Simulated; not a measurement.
**The substitutional impurity Sn_Zn in ZnO (P6_3mc) at charge +1**

One charge state (+1) of a substitutional impurity in ZnO (P6_3mc), run in a cell of 72 host atoms with 1 Zn taken out and 1 Sn put in.

Method: plane-wave PAW DFT, r2SCAN; relaxation and single points of a defect supercell at fixed charge in a uniform background.

**1. Set-up**

The cell holds 72 atoms: 35 Zn, 36 O and 1 Sn. Cell: a = 9.705 Å, b = 9.705 Å, c = 10.424 Å, α = 90.0°, β = 90.0°, γ = 120.0°. It derives from ZnO (space group P6_3mc). Nearest the centre at fractional (0.444, 0.556, 0.500): Sn38 at 0.00 Å, O11 at 1.97 Å, O43 at 1.97 Å, O35 at 1.97 Å, O40 at 1.98 Å, Zn9 at 3.21 Å, Zn41 at 3.21 Å, Zn13 at 3.21 Å. The cell carries charge +1.

The host's dielectric constants go in as inputs: (5.30, 5.30, 5.34) for the electrons alone, (10.07, 10.07, 10.93) with the ions, from a response run on this crystal (DFPT, PBEsol) at that run's own cell.

The cell's shortest repeat is 9.7 Å.

The run is spin-polarised, with the moment locked to 1 μB.

**2. Relaxing the atoms, r2SCAN**

Each atom starts 0.05 Å or so off its site in a random direction: a symmetric start keeps its symmetry, and would miss off-centre moves and Jahn–Teller distortions. Forces are taken at one point at (¼, ¼, ¼). The cell holds 1 electron fewer than the neutral one, with a uniform background that keeps it neutral on the whole. The electron count is odd, so at least one spin is unpaired; this run locks the moment at 1 μB.

The input, qp1_M1.relax/input.yaml:

```yaml
crystal:
  lattice:
    - [9.70468648, 0.0, 0.0]
    - [-4.85234324, 8.40450503, 0.0]
    - [0.0, 0.0, 10.424417]
  atoms:
    - { symbol: Zn, position: [0.22222222, 0.11111111, 0.25020876] }
    - { symbol: Zn, position: [0.11111111, 0.22222222, 0.00020876] }
    - { symbol: O, position: [0.22222222, 0.11111111, 0.43994624] }
    - { symbol: O, position: [0.11111111, 0.22222222, 0.18994624] }
    - { symbol: Zn, position: [0.22222222, 0.11111111, 0.75020876] }
    - { symbol: Zn, position: [0.11111111, 0.22222222, 0.50020876] }
    - { symbol: O, position: [0.22222222, 0.11111111, 0.93994624] }
    - { symbol: O, position: [0.11111111, 0.22222222, 0.68994624] }
    - { symbol: Zn, position: [0.22222222, 0.44444444, 0.25020876] }
    - { symbol: Zn, position: [0.11111111, 0.55555556, 0.00020876] }
    - { symbol: O, position: [0.22222222, 0.44444444, 0.43994624] }
    - { symbol: O, position: [0.11111111, 0.55555556, 0.18994624] }
    - { symbol: Zn, position: [0.22222222, 0.44444444, 0.75020876] }
    - { symbol: Zn, position: [0.11111111, 0.55555556, 0.50020876] }
    - { symbol: O, position: [0.22222222, 0.44444444, 0.93994624] }
    - { symbol: O, position: [0.11111111, 0.55555556, 0.68994624] }
    - { symbol: Zn, position: [0.22222222, 0.77777778, 0.25020876] }
    - { symbol: Zn, position: [0.11111111, 0.88888889, 0.00020876] }
    - { symbol: O, position: [0.22222222, 0.77777778, 0.43994624] }
    - { symbol: O, position: [0.11111111, 0.88888889, 0.18994624] }
    - { symbol: Zn, position: [0.22222222, 0.77777778, 0.75020876] }
    - { symbol: Zn, position: [0.11111111, 0.88888889, 0.50020876] }
    - { symbol: O, position: [0.22222222, 0.77777778, 0.93994624] }
    - { symbol: O, position: [0.11111111, 0.88888889, 0.68994624] }
    - { symbol: Zn, position: [0.55555556, 0.11111111, 0.25020876] }
    - { symbol: Zn, position: [0.44444444, 0.22222222, 0.00020876] }
    - { symbol: O, position: [0.55555556, 0.11111111, 0.43994624] }
    - { symbol: O, position: [0.44444444, 0.22222222, 0.18994624] }
    - { symbol: Zn, position: [0.55555556, 0.11111111, 0.75020876] }
    - { symbol: Zn, position: [0.44444444, 0.22222222, 0.50020876] }
    - { symbol: O, position: [0.55555556, 0.11111111, 0.93994624] }
    - { symbol: O, position: [0.44444444, 0.22222222, 0.68994624] }
    - { symbol: Zn, position: [0.55555556, 0.44444444, 0.25020876] }
    - { symbol: Zn, position: [0.44444444, 0.55555556, 0.00020876] }
    - { symbol: O, position: [0.55555556, 0.44444444, 0.43994624] }
    - { symbol: O, position: [0.44444444, 0.55555556, 0.18994624] }
    - { symbol: Zn, position: [0.55555556, 0.44444444, 0.75020876] }
    - { symbol: Sn, position: [0.44444444, 0.55555556, 0.50020876] }
    - { symbol: O, position: [0.55555556, 0.44444444, 0.93994624] }
    - { symbol: O, position: [0.44444444, 0.55555556, 0.68994624] }
    - { symbol: Zn, position: [0.55555556, 0.77777778, 0.25020876] }
    - { symbol: Zn, position: [0.44444444, 0.88888889, 0.00020876] }
    - { symbol: O, position: [0.55555556, 0.77777778, 0.43994624] }
    - { symbol: O, position: [0.44444444, 0.88888889, 0.18994624] }
    - { symbol: Zn, position: [0.55555556, 0.77777778, 0.75020876] }
    - { symbol: Zn, position: [0.44444444, 0.88888889, 0.50020876] }
    - { symbol: O, position: [0.55555556, 0.77777778, 0.93994624] }
    - { symbol: O, position: [0.44444444, 0.88888889, 0.68994624] }
    - { symbol: Zn, position: [0.88888889, 0.11111111, 0.25020876] }
    - { symbol: Zn, position: [0.77777778, 0.22222222, 0.00020876] }
    - { symbol: O, position: [0.88888889, 0.11111111, 0.43994624] }
    - { symbol: O, position: [0.77777778, 0.22222222, 0.18994624] }
    - { symbol: Zn, position: [0.88888889, 0.11111111, 0.75020876] }
    - { symbol: Zn, position: [0.77777778, 0.22222222, 0.50020876] }
    - { symbol: O, position: [0.88888889, 0.11111111, 0.93994624] }
    - { symbol: O, position: [0.77777778, 0.22222222, 0.68994624] }
    - { symbol: Zn, position: [0.88888889, 0.44444444, 0.25020876] }
    - { symbol: Zn, position: [0.77777778, 0.55555556, 0.00020876] }
    - { symbol: O, position: [0.88888889, 0.44444444, 0.43994624] }
    - { symbol: O, position: [0.77777778, 0.55555556, 0.18994624] }
    - { symbol: Zn, position: [0.88888889, 0.44444444, 0.75020876] }
    - { symbol: Zn, position: [0.77777778, 0.55555556, 0.50020876] }
    - { symbol: O, position: [0.88888889, 0.44444444, 0.93994624] }
    - { symbol: O, position: [0.77777778, 0.55555556, 0.68994624] }
    - { symbol: Zn, position: [0.88888889, 0.77777778, 0.25020876] }
    - { symbol: Zn, position: [0.77777778, 0.88888889, 0.00020876] }
    - { symbol: O, position: [0.88888889, 0.77777778, 0.43994624] }
    - { symbol: O, position: [0.77777778, 0.88888889, 0.18994624] }
    - { symbol: Zn, position: [0.88888889, 0.77777778, 0.75020876] }
    - { symbol: Zn, position: [0.77777778, 0.88888889, 0.50020876] }
    - { symbol: O, position: [0.88888889, 0.77777778, 0.93994624] }
    - { symbol: O, position: [0.77777778, 0.88888889, 0.68994624] }
  host:
    repeats: [3, 3, 2]
    atoms:
      - { symbol: Zn, position: [0.66666667, 0.33333333, 0.50041752] }
      - { symbol: Zn, position: [0.33333333, 0.66666667, 0.00041752] }
      - { symbol: O, position: [0.66666667, 0.33333333, 0.87989248] }
      - { symbol: O, position: [0.33333333, 0.66666667, 0.37989248] }
total_charge: 1
basis:
  ecutwfc: 500
  xc_grid: 2
hamiltonian:
  xc: r2scan
  pseudopotentials: { kind: paw, paw: { folder: soft_1 } }
kpoints:
  mp_grid: { grid: [1, 1, 1], shift: [0.25, 0.25, 0.25] }
magnetization:
  spin_polarized: true
  initial_magnetization: 1
  spin_locking: { lock_magnetization: hard }
scf:
  occupations: { method: fixed }
  max_iter: 100
output:
  forces: true
  charged_corrections:
    epsilon: [5.3, 5.3, 5.34]
    static_epsilon: [10.07, 10.07, 10.93]
    defect_position: [0.444444, 0.555556, 0.500209]
relax:
  f_tol: 0.02
  max_steps: 80
  random_displacement: { amplitude: 0.05, seed: 1754 }
checkpoint:
  write: "../qp1_M1.relax.run"
  compress: false
  write_wavefunctions: true
  write_every: 100000
```

On the command line:

```
$ dft run input.yaml --threads 4 --pin off --max-ram 15073MiB --backend cpu --events-out ev --progress --plain --runs-dir out
```

Numbers of over 12 decimals in the logs are rounded to 6 here.

The log of the run:

```text
[... repeated set-up lines and file paths are left out, and long positions are rounded to six places ...]
Warning: This run holds its total moment fixed (magnetization.spin_locking.lock_magnetization: hard) and mixes its density by anderson or broyden (scf.mixing.algorithm, typed or taken by auto). [...]
Engine: dft, aarch64-unknown-linux-gnu
Pseudopotentials: kind: paw
Pseudopotential: Zn, paw, valence charge 12, recommended cutoff 500 eV (meta_gga), soft_1/Zn.paw
Pseudopotential: O, paw, valence charge 6, recommended cutoff 500 eV (meta_gga), soft_1/O.paw
Pseudopotential: Sn, paw, valence charge 14, recommended cutoff 500 eV (meta_gga), soft_1/Sn.paw
Functional definition: r2SCAN
  parameter k0 = 0.174
  parameter k1 = 0.065
  parameter a1 = 4.9479
  exchange = r2scan_x(k0 = k0, k1 = k1, a1 = a1)
  correlation = r2scan_c
Crystal: 72 atoms, lattice volume = 850.248 Å³
Basis set: ecut = 500 eV, 21561 PW (Γ), exchange–correlation on 144×144×160 points (8 copies of the dense FFT grid, shifted against one another)
Bands: 397, of which v1, the nominal top of the filled ones, is band 325 counted from 1 (324 counted from 0)
Symmetry: 1 space group operations
k-points: 1
Non-local potential: Zn, projectors of the file, l = 0: 2, l = 1: 2, l = 2: 3, l = 3: 1
Non-local potential: O, projectors of the file, l = 0: 2, l = 1: 2, l = 2: 1
Non-local potential: Sn, projectors of the file, l = 0: 2, l = 1: 2, l = 2: 2, l = 3: 1
PAW form: soft (Blöchl's): semilocal exchange-correlation on the pseudo side does not see the compensation charge
PAW frozen core: Zn, regenerated for the run's functional (the file was generated under x = pbe(κ = 0.804, μ = 0.219515), c = pbe(β = 0.066725))
PAW frozen core: O, regenerated for the run's functional (the file was generated under x = pbe(κ = 0.804, μ = 0.219515), c = pbe(β = 0.066725))
PAW frozen core: Sn, regenerated for the run's functional (the file was generated under x = pbe(κ = 0.804, μ = 0.219515), c = pbe(β = 0.066725))
PAW one-centre angular grid: Zn, 590 points (default); XC on 160 Gauss nodes
PAW one-centre angular grid: O, 302 points (default); XC on 160 Gauss nodes
PAW one-centre angular grid: Sn, 590 points (default); XC on 160 Gauss nodes
Initial density: superposition of atomic densities (chi_scale 0.1, normalization cell, long waves kept (reshape's long-wave potential 0.08 eV rms))
Starting moments: Σ|m| = 1 μB on 72 of 72 sites
Initial wavefunctions: pseudopotential atomic-orbital guess
Functional: x = r2scan, c = r2scan; τ floored in thin density (d = 2e-4 eV/Å³)
SCF iter   1: F=—  HF=-142957.861181 eV  |F-HF|=—  |Δ(HF+E_count)|=         —  Δρ=6.60e-2 (↑6.35e-2 ↓6.60e-2)  dr2=7.88e1  dr2_τ=4.13e-1  dr2_m=1.93e-2  M=1.000 μB ∫|m|=1.001 μB  β_m=1.20  ethr=3.10e-3  ⟨swp⟩=5.0  Hψ=2896  notcnv=0  defer=140
preconditioner: auto → Resta (q_TF=auto, 2.608 Å⁻¹)  ε∞=5.5  [insulator: Δε(μ)=0.787 eV  Ē_g=15.215 eV  n_scr=242 (ndim 8)  ℏωp=32.4 eV  f_vac=0.000  ε∞_Penn≈5.5]
spin=Collinear: Resta preconditioning applied to the charge; magnetization (m = ρ↑ − ρ↓) channel mixes plain (no charge-response kernel on spin).
SCF iter   2: F=—  HF=-142940.010367 eV  |F-HF|=—  |Δ(HF+E_count)|=    1.79e1  Δρ=3.45e-2 (↑3.45e-2 ↓3.42e-2)  dr2=2.57e1  dr2_τ=8.83e-2  dr2_m=3.59e-3  M=1.000 μB ∫|m|=1.043 μB  β_m=1.20  ethr=3.10e-3  ⟨swp⟩=2.0  Hψ=1440  notcnv=0  defer=138  κ⁻¹=1.0e0(r=1)
SCF iter   3: F=—  HF=-142936.461306 eV  |F-HF|=—  |Δ(HF+E_count)|=    3.55e0  Δρ=8.78e-3 (↑8.78e-3 ↓8.77e-3)  dr2=2.69e0  dr2_τ=1.48e-2  dr2_m=9.05e-4  M=1.000 μB ∫|m|=1.094 μB  β_m=1.20  ethr=3.10e-3  ⟨swp⟩=3.0  Hψ=1313  notcnv=0  defer=139  κ⁻¹=1.4e-2(r=2)
SCF iter   4: F=—  HF=-142935.959692 eV  |F-HF|=—  |Δ(HF+E_count)|=   5.02e-1  Δρ=4.60e-3 (↑4.46e-3 ↓4.60e-3)  dr2=5.27e-1  dr2_τ=7.20e-3  dr2_m=6.78e-4  M=1.000 μB ∫|m|=1.092 μB  β_m=1.20  ethr=4.15e-4  ⟨swp⟩=2.0  Hψ=1478  notcnv=0  defer=139  κ⁻¹=7.8e-3(r=3)
SCF iter   5: F=—  HF=-142936.370738 eV  |F-HF|=—  |Δ(HF+E_count)|=   4.11e-1  Δρ=3.89e-3 (↑3.89e-3 ↓3.82e-3)  dr2=2.13e-1  dr2_τ=1.64e-3  dr2_m=5.06e-5  M=1.000 μB ∫|m|=1.094 μB  β_m=1.20  ethr=8.13e-5  ⟨swp⟩=3.0  Hψ=1275  notcnv=0  defer=141  κ⁻¹=7.1e-4(r=4)
SCF iter   6: F=—  HF=-142936.453906 eV  |F-HF|=—  |Δ(HF+E_count)|=   8.32e-2  Δρ=1.10e-3 (↑8.62e-4 ↓1.10e-3)  dr2=2.44e-2  dr2_τ=2.28e-4  dr2_m=3.05e-4  M=1.000 μB ∫|m|=1.088 μB  β_m=1.20  ethr=3.28e-5  ⟨swp⟩=2.0  Hψ=1369  notcnv=0  defer=141  κ⁻¹=1.6e-4(r=5)
SCF iter   7: F=—  HF=-142936.440884 eV  |F-HF|=—  |Δ(HF+E_count)|=   1.30e-2  Δρ=6.09e-4 (↑6.09e-4 ↓5.60e-4)  dr2=7.00e-3  dr2_τ=5.39e-5  dr2_m=3.44e-5  M=1.000 μB ∫|m|=1.091 μB  β_m=1.20  ethr=3.76e-6  ⟨swp⟩=3.0  Hψ=1312  notcnv=0  defer=141  κ⁻¹=6.4e-5(r=6)
SCF iter   8: F=—  HF=-142936.437961 eV  |F-HF|=—  |Δ(HF+E_count)|=   2.92e-3  Δρ=3.87e-4 (↑3.87e-4 ↓3.54e-4)  dr2=1.32e-3  dr2_τ=1.43e-5  dr2_m=7.86e-6  M=1.000 μB ∫|m|=1.092 μB  β_m=1.20  ethr=1.08e-6  ⟨swp⟩=2.0  Hψ=1335  notcnv=0  defer=141  κ⁻¹=1.2e-5(r=7)
SCF iter   9: F=—  HF=-142936.446134 eV  |F-HF|=—  |Δ(HF+E_count)|=   8.17e-3  Δρ=3.34e-4 (↑3.18e-4 ↓3.34e-4)  dr2=1.42e-3  dr2_τ=5.06e-6  dr2_m=1.11e-6  M=1.000 μB ∫|m|=1.092 μB  β_m=1.20  ethr=2.03e-7  ⟨swp⟩=2.0  Hψ=1302  notcnv=0  defer=141  κ⁻¹=3.3e-6(r=8)
[...]
relax step   5: F+E_penalty+E_count = -142938.01755437 eV  Δ(F+E_penalty+E_count) = -2.129e-4 eV  max|allowed force component| = 3.292e-3 eV/Å  Δτ_max = 0.0041 Å  (8 SCF iters, accepted)
NSCF: frozen V_eff on 1 k-points
the band table was solved once a step of the walk had ended and its energy, with any forces and stress, was formed, with the checks that follow a solve (3117 applications of the Hamiltonian). They found nothing against the state; [...]
iter 1 solved again at ethr=3.01e-12 eV; its pass at ethr=3.10e-3 eV (dr2=1.95e-8 eV) is discarded
SCF iter   1: F=—  HF=-142938.017554 eV  |F-HF|=—  |Δ(HF+E_count)|=         —  Δρ=1.10e-6 (↑1.10e-6 ↓1.05e-6)  dr2=1.95e-8  dr2_τ=1.64e-10  dr2_m=1.16e-10  M=1.000 μB ∫|m|=1.094 μB  β_m=1.20  ethr=3.01e-12  ⟨swp⟩=3.0  Hψ=2978  notcnv=0
SCF iter   2: F=-142938.017554 eV  HF=-142938.017554 eV  |F-HF|=1.62e-8  |Δ(HF+E_count)|=   1.75e-8  Δρ=8.01e-7 (↑7.91e-7 ↓8.01e-7)  dr2=1.14e-8  dr2_τ=8.07e-11  dr2_m=4.45e-12  M=1.000 μB ∫|m|=1.094 μB  ethr=3.00e-12  ⟨swp⟩=3.0  Hψ=1774  notcnv=0
SCF 6 converged in 2 iterations: F = -142938.017554 eV  dr2 = 1.14e-8
NSCF: frozen V_eff on 1 k-points
the band table was solved once a step of the walk had ended and its energy, with any forces and stress, was formed, with the checks that follow a solve (2247 applications of the Hamiltonian). They found nothing against the state; [...]
SCF converged after 2 iterations
Stability not checked: this state was not tested for a lower state beside it, because the mixer in use, unlike msr1, does not test its closes by its own steps (another_mixer; see scf.mixing.algorithm and scf.lower_state_search)
Magnetization: 1.0000 μB (325.0000 up, 324.0000 down)
Absolute magnetization: 1.0963 μB (∫|ρ↑−ρ↓|, with the PAW one-centre terms)
Spin contamination: 0.0016 ħ² per cell (⟨S²⟩ above its minimum at these occupations)
Per-site moments (μB) at R_I (Å): [(0.000251495, 0.808739), (0.000515955, 0.809604), (0.010903, 0.807724), [... 69 left out ...]
Free energy (F): -142938.017554 eV
Harris-Foulkes:  -142938.017554 eV  (|F-HF|=1.62e-8)
Internal energy: -142938.017554 eV  (E = F + TS)
E sigma→0 (E₀):  -142938.017554 eV
Fermi energy:    8.907879 (↑ 8.907879, ↓ 6.950372) eV
--- Per-component energies (eV) ---
  E_band       = 824.780845
  E_kinetic    = 11358.030056
  E_local      = -78884.076208  (includes V_loc(G=0)·N_el)
  E_nonlocal   = 31119.713136
  E_hartree    = 29885.600806
  E_xc         = -5084.715487
  E_vxc        = -5511.353344  (∫ρ·V_xc dr)
  E_paw        = -77479.209475  (= ΣΔE_a)
  E_vpaw       = -17353.954149  (= ΣTr[D̂ρ^β])
  E_aug_tail   = 0.011702  (compensation charges beyond the density's cutoff)
  E_vtau       = 325.208630  (kinetic-family band-sum trace: ∫τ·v_τ [+ j·A + Jᵃ·Aᵃ] dr)
  E_ewald      = -53846.565935
  E_core_change = -6.806150  (= ΣΔE_core)
  E_smearing   = -0.000000  (= −TS)
  E_closure    = -0.000000  (closes the sum)
  E_deformation_potential = 14.372711  (in the stress; not in F)
  Σ components = -142938.017554   (vs F -142938.017554, Δ=0.00e0)
--- Forces (eV/Å), atoms counted from 1 ---
  atom   1  Zn    -0.00008838     0.00164963     0.00117719
  atom   2  Zn    -0.00117434    -0.00011519     0.00102199
  [... 6 atoms left out ...]
  atom   9  Zn    -0.00001468     0.00081242     0.00073608
  [... 1 atom left out ...]
  atom  11  O      0.00105955     0.00169127     0.00149073
  [... 1 atom left out ...]
  atom  13  Zn     0.00215975     0.00031659     0.00091759
  [... 19 atoms left out ...]
  atom  33  Zn     0.00061657     0.00246329    -0.00066753
  [... 1 atom left out ...]
  atom  35  O     -0.00026978     0.00041264     0.00292345
  [... 2 atoms left out ...]
  atom  38  Sn    -0.00002483    -0.00265569     0.00246782
  [... 1 atom left out ...]
  atom  40  O     -0.00145608    -0.00041784    -0.00122129
  atom  41  Zn    -0.00009427     0.00069382     0.00103409
  [... 1 atom left out ...]
  atom  43  O     -0.00122015     0.00260950     0.00134497
  [... 1 atom left out ...]
  atom  45  Zn     0.00155986    -0.00030651    -0.00007386
  [... 27 atoms left out ...]
  max |Σ_I F_I| component: 3.13e-2 eV/Å
--- Charged-cell corrections in eV (Makov–Payne, q = +1.000 e, ε = [10.070, 10.070, 10.930]) ---
  F (periodic)     = -142938.017554  (uncorrected; the corrections below are reported, never added to it)
  E_corr1          = +0.209311  (monopole, q²α_M/2ε̄L, of the cell on which ε is isotropic)
  F Makov-Payne    = -142937.808243  (F + E_corr1; no measured alignment; for a localised charge, not one spread in a band: unchecked)
  no potential alignment in this run, which stands beside a crystal: run the host's input off dft write-host-input, and read the two finished runs by dft place-levels (neither reads a slab, a wire or a sheet, whose cell leaves a vacuum)
--- Band table (eV) ---
  k-point 0 ↑: bands = ["-14.6792", "-14.6780", "-14.6415", "-14.2246", [... 389 left out ...] "17.8106", "17.8843", "17.9935", "18.0536"]
  k-point 0 ↓: bands = ["-14.5880", "-14.5872", "-14.5539", "-14.1378", [... 389 left out ...] "17.8423", "17.9083", "18.0139", "18.0689"]
--- Relaxed structure (5 steps of the walk, 5 accepted, 0 SCFs on fresh bases) ---
  F+E_penalty+E_count = -142938.01755437 eV   max|allowed force component| = 3.292e-3 eV/Å
  atoms:
    - { symbol: Zn, position: [0.222000, 0.110028, 0.249043] }
    - { symbol: Zn, position: [0.109757, 0.219819, -0.000485] }
    [... 6 atoms left out ...]
    - { symbol: Zn, position: [0.218474, 0.442364, 0.240012] }
    [... 1 atom left out ...]
    - { symbol: O, position: [0.214816, 0.440821, 0.435409] }
    [... 1 atom left out ...]
    - { symbol: Zn, position: [0.214372, 0.440420, 0.756628] }
    [... 19 atoms left out ...]
    - { symbol: Zn, position: [0.557900, 0.442211, 0.240055] }
    [... 1 atom left out ...]
    - { symbol: O, position: [0.559335, 0.440914, 0.435266] }
    [... 2 atoms left out ...]
    - { symbol: Sn, position: [0.444405, 0.555675, 0.500841] }
    [... 1 atom left out ...]
    - { symbol: O, position: [0.444260, 0.555680, 0.699211] }
    - { symbol: Zn, position: [0.557734, 0.781700, 0.240101] }
    [... 1 atom left out ...]
    - { symbol: O, position: [0.559176, 0.785293, 0.435415] }
    [... 1 atom left out ...]
    - { symbol: Zn, position: [0.559502, 0.785642, 0.756647] }
    [... 27 atoms left out ...]
```

The job ended after 7.5 min (4 threads of Arm Neoverse V1, shared host; peak memory 5.1 GiB).

The steps of the relaxation:

```
step  energy less that of the first step (eV)  largest force component (eV/Å)
   1                                   0.0000                          1.7256
   2                                  -1.0288                          0.9558
   3                                  -1.5672                          0.0690
   4                                  -1.5708                          0.0317
   5                                  -1.5710                          0.0033
```

The atoms that moved most (Å, from the sites as typed, ahead of the random displacement, the mean shift of all atoms taken out):

```
atom      dx      dy      dz  length
Zn33   0.034  -0.019  -0.100   0.107
 Zn9  -0.026  -0.018  -0.100   0.105
Zn41   0.002   0.032  -0.099   0.104
 O40  -0.002   0.001   0.103   0.103
Zn13  -0.056  -0.034   0.073   0.098
Zn45   0.000   0.066   0.073   0.098
Zn37   0.057  -0.034   0.071   0.097
 O35   0.054  -0.030  -0.043   0.075
```

The largest force component ends at 0.0033 eV/Å, within the tolerance of 0.02 eV/Å. The energy fell by 1.57 eV, counted from the randomly displaced start.

Neighbours of Sn38 at the end:

```
atom  distance (Å)
 O11         2.047
 O43         2.047
 O35         2.048
 O40         2.068
 O36         3.214
 Zn6         3.292
Zn70         3.292
Zn30         3.292
Zn37         3.293
Zn45         3.293
Zn13         3.294
Zn62         3.294
Zn14         3.294
Zn46         3.295
Zn41         3.316
 Zn9         3.316
```

(Part 1 of 2 ends here.)

[Logs are printed without paths, hosts, clocks, repeated set-up lines and the standing remarks that a program may print on its own settings, such as how far it seeks lower states.]

[Hosts, paths, dates, database ids (printed as entryN), source tags and the programs' standing remarks are cut or masked in the printed files.]

[A defect's name tells the site on which it was built; relaxed atoms can leave that site.]

[For some hosts the program warned that the k-mesh of the response run may be too coarse for force constants and the static dielectric constant; such warnings are not shown here.]
